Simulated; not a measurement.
# V_C-Ga_C in C (Fd-3m), charge −1

Wanted: the geometry of V_C-Ga_C at charge −1 in C (Fd-3m), and the states that it brings. We take a cell of 128 host atoms with 1 site emptied and Ga put on another atom's site.

Method: plane-wave PAW DFT, PBEsol; relaxation and single points of a defect supercell at fixed charge in a uniform background.

### 1. The structure

The cell holds 127 atoms: 126 C and 1 Ga. Cell: a = 10.052 Å, b = 10.052 Å, c = 10.052 Å, α = 60.0°, β = 60.0°, γ = 60.0°. It derives from C (space group Fd-3m). Nearest the centre at fractional (0.406, 0.531, 0.531): Ga54 at 0.77 Å, C53 at 1.94 Å, C55 at 1.94 Å, C85 at 1.94 Å, C84 at 1.94 Å, C78 at 1.94 Å, C61 at 1.94 Å, C56 at 2.63 Å. The cell carries charge −1.

Known beforehand: the electronic dielectric constant, 5.87, and the static one, 5.87, from a response run on this crystal (DFPT, PBEsol) at that run's own cell.

The cell's shortest repeat is 10.1 Å.

The run is spin-polarised, with the moment locked to 2 μB.

### 2. Geometry, PBEsol

Random displacements of about 0.05 Å break the site symmetry at the start, so that the relaxation can reach a distorted minimum if there is one. Forces are taken at one point at (¼, ¼, ¼). The cell holds 1 electron more than the neutral one, with a uniform background that keeps it neutral on the whole. The moment is locked at 2 μB to get this spin state; other moments, where tried, are runs of their own.

Input file qm1_M2.relax/input.yaml:

```yaml
crystal:
  lattice:
    - [0.0, 7.10752372, 7.10752372]
    - [7.10752372, 0.0, 7.10752372]
    - [7.10752372, 7.10752372, 0.0]
  atoms:
    - { symbol: C, position: [0.0, 0.0, 0.0] }
    - { symbol: C, position: [0.0625, 0.0625, 0.0625] }
[... 19 atom lines left out ...]
    - { symbol: C, position: [0.0625, 0.5625, 0.5625] }
    - { symbol: C, position: [0.0, 0.5, 0.75] }
    - { symbol: C, position: [0.0625, 0.5625, 0.8125] }
[... 4 atom lines left out ...]
    - { symbol: C, position: [0.0, 0.75, 0.5] }
    - { symbol: C, position: [0.0625, 0.8125, 0.5625] }
    - { symbol: C, position: [0.0, 0.75, 0.75] }
[... 3 atom lines left out ...]
    - { symbol: C, position: [0.25, 0.0, 0.25] }
[... 1 atom line left out ...]
    - { symbol: C, position: [0.25, 0.0, 0.5] }
[... 3 atom lines left out ...]
    - { symbol: C, position: [0.25, 0.25, 0.0] }
[... 3 atom lines left out ...]
    - { symbol: C, position: [0.25, 0.25, 0.5] }
    - { symbol: C, position: [0.3125, 0.3125, 0.5625] }
    - { symbol: C, position: [0.25, 0.25, 0.75] }
    - { symbol: C, position: [0.3125, 0.3125, 0.8125] }
    - { symbol: C, position: [0.25, 0.5, 0.0] }
[... 2 atom lines left out ...]
    - { symbol: C, position: [0.3125, 0.5625, 0.3125] }
    - { symbol: C, position: [0.25, 0.5, 0.5] }
    - { symbol: Ga, position: [0.3125, 0.5625, 0.5625] }
    - { symbol: C, position: [0.25, 0.5, 0.75] }
    - { symbol: C, position: [0.3125, 0.5625, 0.8125] }
[... 2 atom lines left out ...]
    - { symbol: C, position: [0.25, 0.75, 0.25] }
    - { symbol: C, position: [0.3125, 0.8125, 0.3125] }
    - { symbol: C, position: [0.25, 0.75, 0.5] }
    - { symbol: C, position: [0.3125, 0.8125, 0.5625] }
    - { symbol: C, position: [0.25, 0.75, 0.75] }
[... 12 atom lines left out ...]
    - { symbol: C, position: [0.5625, 0.3125, 0.3125] }
    - { symbol: C, position: [0.5, 0.25, 0.5] }
    - { symbol: C, position: [0.5625, 0.3125, 0.5625] }
    - { symbol: C, position: [0.5, 0.25, 0.75] }
    - { symbol: C, position: [0.5625, 0.3125, 0.8125] }
[... 2 atom lines left out ...]
    - { symbol: C, position: [0.5, 0.5, 0.25] }
    - { symbol: C, position: [0.5625, 0.5625, 0.3125] }
    - { symbol: C, position: [0.5625, 0.5625, 0.5625] }
    - { symbol: C, position: [0.5, 0.5, 0.75] }
    - { symbol: C, position: [0.5625, 0.5625, 0.8125] }
[... 1 atom line left out ...]
    - { symbol: C, position: [0.5625, 0.8125, 0.0625] }
    - { symbol: C, position: [0.5, 0.75, 0.25] }
    - { symbol: C, position: [0.5625, 0.8125, 0.3125] }
    - { symbol: C, position: [0.5, 0.75, 0.5] }
[... 13 atom lines left out ...]
    - { symbol: C, position: [0.75, 0.25, 0.25] }
    - { symbol: C, position: [0.8125, 0.3125, 0.3125] }
    - { symbol: C, position: [0.75, 0.25, 0.5] }
    - { symbol: C, position: [0.8125, 0.3125, 0.5625] }
[... 4 atom lines left out ...]
    - { symbol: C, position: [0.75, 0.5, 0.25] }
    - { symbol: C, position: [0.8125, 0.5625, 0.3125] }
    - { symbol: C, position: [0.75, 0.5, 0.5] }
[... 10 atom lines left out ...]
    - { symbol: C, position: [0.8125, 0.8125, 0.8125] }
  host:
    repeats: [4, 4, 4]
    atoms:
      - { symbol: C, position: [0.0, 0.0, 0.0] }
      - { symbol: C, position: [0.25, 0.25, 0.25] }
total_charge: -1
basis:
  ecutwfc: 420
  xc_grid: 2
hamiltonian:
  xc: pbesol
  pseudopotentials: { kind: paw, paw: { folder: soft_1 }, xc_functional: pbe }
kpoints:
  mp_grid: { grid: [1, 1, 1], shift: [0.25, 0.25, 0.25] }
magnetization:
  spin_polarized: true
  initial_magnetization: 2
  spin_locking: { lock_magnetization: hard }
scf:
  occupations: { method: fixed }
  max_iter: 80
output:
  forces: true
  charged_corrections:
    epsilon: 5.87
    static_epsilon: 5.87
    defect_position: [0.40625, 0.53125, 0.53125]
relax:
  f_tol: 0.02
  max_steps: 80
  random_displacement: { amplitude: 0.05, seed: 3665 }
checkpoint:
  write: "../qm1_M2.relax.run"
  compress: false
  write_wavefunctions: true
  write_every: 100000
```

Run with:

```console
dft run input.yaml --threads 4 --pin off --max-ram 15073MiB --backend cpu --events-out ev --progress --plain --runs-dir out
```

Numbers of over 12 decimals in the logs are rounded to 6 here.

What it wrote:

```text
[... repeated set-up lines and file paths are left out, and long positions are rounded to six places ...]
Engine: dft, aarch64-unknown-linux-gnu
Pseudopotentials: kind: paw
Pseudopotential: C, paw, valence charge 4, recommended cutoff 420 eV (normal), soft_1/C.paw
Pseudopotential: Ga, paw, valence charge 13, recommended cutoff 420 eV (normal), soft_1/Ga.paw
Functional definition: PBEsol
  exchange = pbesol_x
  correlation = pbesol_c
Crystal: 127 atoms, lattice volume = 718.100 Å³
Basis set: ecut = 420 eV, 14163 PW (Γ), exchange–correlation on 144×144×144 points (8 copies of the dense FFT grid, shifted against one another)
Bands: 387, of which v1, the nominal top of the filled ones, is band 259 counted from 1 (258 counted from 0)
Symmetry: 1 space group operations
k-points: 1
Non-local potential: C, projectors of the file, l = 0: 2, l = 1: 2, l = 2: 1
Non-local potential: Ga, projectors of the file, l = 0: 2, l = 1: 2, l = 2: 3, l = 3: 1
PAW form: soft (Blöchl's): semilocal exchange-correlation on the pseudo side does not see the compensation charge
PAW frozen core: C, regenerated for the run's functional, and the local potential with it (the file was generated under x = pbe(κ = 0.804, μ = 0.219515), c = pbe(β = 0.066725))
PAW frozen core: Ga, regenerated for the run's functional, and the local potential with it (the file was generated under x = pbe(κ = 0.804, μ = 0.219515), c = pbe(β = 0.066725))
PAW one-centre angular grid: C, 110 points (default); XC on 64 Gauss nodes
PAW one-centre angular grid: Ga, 590 points (default); XC on 64 Gauss nodes
Initial density: superposition of atomic densities (chi_scale 0.1, normalization cell, long waves kept (reshape's long-wave potential 0.33 eV rms))
Starting moments: Σ|m| = 2 μB on 127 of 127 sites
Initial wavefunctions: pseudopotential atomic-orbital guess
Functional: x = pbesol(κ = 0.804, μ = 0.123457), c = pbesol(β = 0.046)
SCF iter   1: F=—  HF=-34824.546496 eV  |F-HF|=—  |Δ(HF+E_count)|=         —  Δρ=7.21e-2 (↑7.21e-2 ↓7.12e-2)  dr2=1.17e2  dr2_m=5.01e-1  M=2.000 μB ∫|m|=2.004 μB  β_m=0.30  ethr=3.10e-3  ⟨swp⟩=4.0  Hψ=2616  notcnv=0  defer=244
preconditioner: auto → Resta (q_TF=auto, 2.584 Å⁻¹)  ε∞=4.3  [insulator: Δε(μ)=1.081 eV  Ē_g=17.325 eV  n_scr=180 (ndim 8)  ℏωp=31.5 eV  f_vac=0.000  ε∞_Penn≈4.3]
spin=Collinear: Resta preconditioning applied to the charge; magnetization (m = ρ↑ − ρ↓) channel mixes plain (no charge-response kernel on spin).
SCF iter   2: F=—  HF=-34804.043509 eV  |F-HF|=—  |Δ(HF+E_count)|=    2.05e1  Δρ=5.16e-2 (↑5.16e-2 ↓5.12e-2)  dr2=5.83e1  dr2_m=2.96e-1  M=2.000 μB ∫|m|=2.014 μB  β_m=0.65  ethr=3.10e-3  ⟨swp⟩=2.0  Hψ=1278  notcnv=0  defer=246
SCF iter   3: F=—  HF=-34782.816467 eV  |F-HF|=—  |Δ(HF+E_count)|=    2.12e1  Δρ=5.53e-3 (↑5.53e-3 ↓5.44e-3)  dr2=6.45e-1  dr2_m=1.84e-3  M=2.000 μB ∫|m|=2.140 μB  β_m=0.65  ethr=3.10e-3  ⟨swp⟩=3.0  Hψ=1873  notcnv=0  defer=243
SCF iter   4: F=—  HF=-34782.760842 eV  |F-HF|=—  |Δ(HF+E_count)|=   5.56e-2  Δρ=2.80e-3 (↑2.70e-3 ↓2.80e-3)  dr2=1.02e-1  dr2_m=4.73e-4  M=2.000 μB ∫|m|=2.166 μB  β_m=0.64  ethr=1.25e-4  ⟨swp⟩=3.0  Hψ=1433  notcnv=0  defer=252
SCF iter   5: F=—  HF=-34782.762203 eV  |F-HF|=—  |Δ(HF+E_count)|=   1.36e-3  Δρ=9.76e-4 (↑9.61e-4 ↓9.76e-4)  dr2=1.19e-2  dr2_m=7.51e-5  M=2.000 μB ∫|m|=2.176 μB  β_m=0.68  ethr=1.98e-5  ⟨swp⟩=2.5  Hψ=1276  notcnv=0  defer=252
SCF iter   6: F=—  HF=-34782.770478 eV  |F-HF|=—  |Δ(HF+E_count)|=   8.27e-3  Δρ=2.56e-4 (↑2.56e-4 ↓2.55e-4)  dr2=9.15e-4  dr2_m=1.06e-5  M=2.000 μB ∫|m|=2.183 μB  β_m=0.73  ethr=2.30e-6  ⟨swp⟩=2.0  Hψ=1016  notcnv=0  defer=252
SCF iter   7: F=—  HF=-34782.770613 eV  |F-HF|=—  |Δ(HF+E_count)|=   1.35e-4  Δρ=4.86e-5 (↑4.64e-5 ↓4.86e-5)  dr2=2.86e-5  dr2_m=7.34e-7  M=2.000 μB ∫|m|=2.186 μB  β_m=0.78  ethr=1.77e-7  ⟨swp⟩=2.0  Hψ=1053  notcnv=0  defer=247
SCF iter   8: F=-34782.770649 eV  HF=-34782.770647 eV  |F-HF|=1.58e-6  |Δ(HF+E_count)|=   3.44e-5  Δρ=1.37e-5 (↑1.37e-5 ↓1.29e-5)  dr2=1.92e-6  dr2_m=8.09e-8  M=2.000 μB ∫|m|=2.187 μB  ethr=1.93e-9  ⟨swp⟩=4.0  Hψ=1835  notcnv=0
SCF 1 converged in 8 iterations: F = -34782.770649 eV  dr2 = 1.92e-6
  greatest PAW one-centre occupation: 0.998 electrons in one spin orbital (limit 2), on the Ga atom at site 53 (counted from 0), in its partial waves of l = 2
relax step   1: F+E_penalty+E_count = -34782.77064889 eV  Δ(F+E_penalty+E_count) = +0.000e0 eV  max|allowed force component| = 1.074e1 eV/Å  Δτ_max = 0.0000 Å  (8 SCF iters, dr2 threshold 1.00e-5 eV, accepted)
[... the SCF cycles and remarks between the steps are left out from here to the last step ...]
relax step   2: F+E_penalty+E_count = -34793.02146376 eV  Δ(F+E_penalty+E_count) = -1.025e1 eV  max|allowed force component| = 5.516e0 eV/Å  Δτ_max = 0.1291 Å  (6 SCF iters, dr2 threshold 1.00e-4 eV, accepted)
relax step   3: F+E_penalty+E_count = -34796.00670430 eV  Δ(F+E_penalty+E_count) = -2.985e0 eV  max|allowed force component| = 3.060e0 eV/Å  Δτ_max = 0.1798 Å  (6 SCF iters, dr2 threshold 1.00e-4 eV, accepted)
relax step   4: F+E_penalty+E_count = -34796.73965735 eV  Δ(F+E_penalty+E_count) = -7.330e-1 eV  max|allowed force component| = 2.034e0 eV/Å  Δτ_max = 0.2000 Å  (6 SCF iters, dr2 threshold 1.00e-4 eV, accepted)
relax step   5: F+E_penalty+E_count = -34797.24043884 eV  Δ(F+E_penalty+E_count) = -5.008e-1 eV  max|allowed force component| = 4.659e-1 eV/Å  Δτ_max = 0.2000 Å  (7 SCF iters, dr2 threshold 1.00e-4 eV, accepted)
relax step   6: F+E_penalty+E_count = -34797.26988246 eV  Δ(F+E_penalty+E_count) = -2.944e-2 eV  max|allowed force component| = 2.727e-2 eV/Å  Δτ_max = 0.0669 Å  (7 SCF iters, dr2 threshold 1.36e-5 eV, accepted)
relax step   7: F+E_penalty+E_count = -34797.26693639 eV  Δ(F+E_penalty+E_count) = +2.946e-3 eV  max|allowed force component| = 4.957e-2 eV/Å  Δτ_max = 0.0011 Å  (5 SCF iters, rejected (line search))
SCF iter   1: F=—  HF=-34797.270873 eV  |F-HF|=—  |Δ(HF+E_count)|=         —  Δρ=1.53e-4 (↑1.51e-4 ↓1.53e-4)  dr2=3.47e-4  dr2_m=1.76e-6  M=2.000 μB ∫|m|=2.191 μB  β_m=0.30  ethr=6.48e-7  ⟨swp⟩=4.5  Hψ=1466  notcnv=0  defer=252
SCF iter   2: F=—  HF=-34797.270825 eV  |F-HF|=—  |Δ(HF+E_count)|=   4.89e-5  Δρ=1.09e-4 (↑1.08e-4 ↓1.09e-4)  dr2=1.74e-4  dr2_m=8.96e-7  M=2.000 μB ∫|m|=2.191 μB  β_m=0.65  ethr=6.70e-8  ⟨swp⟩=1.0  Hψ=790  notcnv=0  defer=252
SCF iter   3: F=—  HF=-34797.270803 eV  |F-HF|=—  |Δ(HF+E_count)|=   2.16e-5  Δρ=6.23e-6 (↑4.83e-6 ↓6.23e-6)  dr2=7.00e-7  dr2_m=1.72e-8  M=2.000 μB ∫|m|=2.191 μB  β_m=0.62  ethr=3.35e-8  ⟨swp⟩=2.0  Hψ=996  notcnv=0  defer=239
SCF iter   4: F=—  HF=-34797.270059 eV  |F-HF|=—  |Δ(HF+E_count)|=   7.44e-4  Δρ=2.01e-6 (↑1.97e-6 ↓2.01e-6)  dr2=6.19e-8  dr2_m=1.44e-9  M=2.000 μB ∫|m|=2.191 μB  β_m=0.76  ethr=1.93e-11  ⟨swp⟩=4.0  Hψ=1914  notcnv=0
SCF iter   5: F=-34797.270059 eV  HF=-34797.270059 eV  |F-HF|=6.05e-9  |Δ(HF+E_count)|=   1.19e-8  Δρ=7.89e-7 (↑6.04e-7 ↓7.89e-7)  dr2=1.20e-8  dr2_m=4.77e-10  M=2.000 μB ∫|m|=2.191 μB  ethr=1.19e-11  ⟨swp⟩=2.0  Hψ=1735  notcnv=0
SCF 8 converged in 5 iterations: F = -34797.270059 eV  dr2 = 1.20e-8
relax step   8: F+E_penalty+E_count = -34797.27005943 eV  Δ(F+E_penalty+E_count) = -1.770e-4 eV  max|allowed force component| = 5.263e-3 eV/Å  Δτ_max = 0.0005 Å  (5 SCF iters, accepted)
NSCF: frozen V_eff on 1 k-points
the band table was solved once a step of the walk had ended and its energy, with any forces and stress, was formed, with the checks that follow a solve (3579 applications of the Hamiltonian). They found nothing against the state; [...]
SCF converged after 5 iterations
Magnetization: 2.0000 μB (260.0000 up, 258.0000 down)
Absolute magnetization: 2.2056 μB (∫|ρ↑−ρ↓|, with the PAW one-centre terms)
Spin contamination: 0.0047 ħ² per cell (⟨S²⟩ above its minimum at these occupations)
Per-site moments (μB) at R_I (Å): [(0.000396295, 0.634550), (0.000124573, 0.634432), (0.000705206, 0.634121), [... 124 left out ...]
Free energy (F): -34797.270059 eV
Harris-Foulkes:  -34797.270059 eV  (|F-HF|=6.05e-9)
Internal energy: -34797.270059 eV  (E = F + TS)
E sigma→0 (E₀):  -34797.270059 eV
Fermi energy:    15.162241 (↑ 15.162241, ↓ 13.633007) eV
--- Per-component energies (eV) ---
  E_band       = 2312.959348
  E_kinetic    = 11511.990248
  E_local      = -8168.470865  (includes V_loc(G=0)·N_el)
  E_nonlocal   = 2810.553420
  E_hartree    = 2524.255083
  E_xc         = -6061.624224
  E_vxc        = -7489.272781  (∫ρ·V_xc dr)
  E_paw        = -14064.637127  (= ΣΔE_a)
  E_vpaw       = -1400.353014  (= ΣTr[D̂ρ^β])
  E_aug_tail   = 0.002335  (compensation charges beyond the density's cutoff)
  E_ewald      = -23352.860570
  E_core_change = 3.521640  (= ΣΔE_core)
  E_smearing   = -0.000000  (= −TS)
  E_closure    = -0.000000  (closes the sum)
  E_deformation_potential = -21.888000  (in the stress; not in F)
  Σ components = -34797.270059   (vs F -34797.270059, Δ=0.00e0)
--- Forces (eV/Å), atoms counted from 1 ---
  atom   1  C     -0.00013110     0.00013668    -0.00014858
  atom   2  C     -0.00097710     0.00035843     0.00032168
  [... 50 atoms left out ...]
  atom  53  C     -0.00348319     0.00070849     0.00045448
  atom  54  Ga     0.00339434    -0.00002874     0.00322159
  atom  55  C     -0.00184142     0.00201052    -0.00155637
  [... 5 atoms left out ...]
  atom  61  C     -0.00152327    -0.00343032     0.00351113
  [... 16 atoms left out ...]
  atom  78  C     -0.00016879    -0.00095128    -0.00361522
  [... 5 atoms left out ...]
  atom  84  C     -0.00204058    -0.00484662    -0.00040968
  atom  85  C      0.00526224    -0.00101432    -0.00176461
  atom  86  C      0.00014651     0.00242862     0.00097402
  [... 3 atoms left out ...]
  atom  90  C     -0.00110432    -0.00014841     0.00169048
  [... 1 atom left out ...]
  atom  92  C     -0.00072621     0.00086489     0.00237675
  [... 35 atoms left out ...]
  max |Σ_I F_I| component: 5.25e-5 eV/Å
--- Charged-cell corrections in eV (Makov–Payne, q = -1.000 e, ε = 5.870) ---
  F (periodic)     = -34797.270059  (uncorrected; the corrections below are reported, never added to it)
  E_corr1          = +0.395605  (monopole, q²α_M/2εL)
  F Makov-Payne    = -34796.874455  (F + E_corr1; no measured alignment; for a localised charge, not one spread in a band: unchecked)
  no potential alignment in this run, which stands beside a crystal: run the host's input off dft write-host-input, and read the two finished runs by dft place-levels (neither reads a slab, a wire or a sheet, whose cell leaves a vacuum)
--- Band table (eV) ---
  k-point 0 ↑: bands = ["-8.0431", "-7.1769", "-6.6372", "-6.6277", [... 379 left out ...] "24.3389", "24.4980", "24.5119", "24.5260"]
  k-point 0 ↓: bands = ["-8.0307", "-7.1638", "-6.6219", "-6.6180", [... 379 left out ...] "24.3621", "24.5085", "24.5221", "24.5366"]
--- Relaxed structure (8 steps of the walk, 7 accepted, 0 SCFs on fresh bases) ---
  F+E_penalty+E_count = -34797.27005943 eV   max|allowed force component| = 5.263e-3 eV/Å
  atoms:
    - { symbol: C, position: [-0.001313, 0.000615, 0.000638] }
    - { symbol: C, position: [0.061291, 0.063150, 0.063183] }
    [... 50 atoms left out ...]
    - { symbol: C, position: [0.250193, 0.492955, 0.492999] }
    - { symbol: Ga, position: [0.404997, 0.531850, 0.531920] }
    - { symbol: C, position: [0.250238, 0.492797, 0.764594] }
    [... 5 atoms left out ...]
    - { symbol: C, position: [0.250252, 0.764537, 0.492848] }
    [... 16 atoms left out ...]
    - { symbol: C, position: [0.559744, 0.299201, 0.571016] }
    [... 5 atoms left out ...]
    - { symbol: C, position: [0.559739, 0.570977, 0.299256] }
    - { symbol: C, position: [0.559806, 0.570799, 0.570825] }
    - { symbol: C, position: [0.498696, 0.501808, 0.753768] }
    [... 3 atoms left out ...]
    - { symbol: C, position: [0.498735, 0.754029, 0.246002] }
    [... 1 atom left out ...]
    - { symbol: C, position: [0.498701, 0.753739, 0.501842] }
    [... 35 atoms left out ...]
```

It took 3.7 min on 4 threads of Arm Neoverse V2, shared host; peak memory 3.3 GiB; 14 min of CPU time.

Relaxation path:

```
step  energy less that of the first step (eV)  largest force component (eV/Å)
   1                                   0.0000                         10.7353
   2                                 -10.2508                          5.5163
   3                                 -13.2361                          3.0605
   4                                 -13.9690                          2.0341
   5                                 -14.4698                          0.4659
   6                                 -14.4992                          0.0273
   7                                 -14.4963                          0.0496
   8                                 -14.4994                          0.0053
```

Relaxation step 7 was tried and not accepted.

The atoms that moved most (Å, from the sites as typed, ahead of the random displacement, the mean shift of all atoms taken out):

```
atom      dx      dy      dz  length
Ga54  -0.441   0.441   0.441   0.763
 C78  -0.040   0.042  -0.113   0.127
 C84  -0.040  -0.113   0.042   0.127
 C85   0.112   0.041   0.041   0.126
 C55   0.047   0.106  -0.049   0.126
 C61   0.047  -0.048   0.106   0.126
 C53  -0.106  -0.048  -0.048   0.125
C114   0.026  -0.027  -0.026   0.046
```

The largest force component ends at 0.0053 eV/Å, within the tolerance of 0.02 eV/Å. The energy fell by 14.50 eV, counted from the randomly displaced start.

The atoms nearest to the centre after the run:

```
atom  distance (Å)
Ga54         0.011
 C84         2.016
 C78         2.016
 C85         2.021
 C53         2.028
 C61         2.032
 C55         2.033
 C83         2.659
 C77         2.659
 C52         2.663
 C46         2.663
 C92         2.664
 C86         2.664
 C90         2.664
 C79         2.664
 C60         2.670
```

(Part 1 of 2 ends here.)

[Logs are printed without paths, hosts, clocks, repeated set-up lines and the standing remarks that a program may print on its own settings, such as how far it seeks lower states.]

[Hosts, paths, dates, database ids (printed as entryN), source tags and the programs' standing remarks are cut or masked in the printed files.]

[A defect's name tells the site on which it was built; relaxed atoms can leave that site.]

[For some hosts the program warned that the k-mesh of the response run may be too coarse for force constants and the static dielectric constant; such warnings are not shown here.]
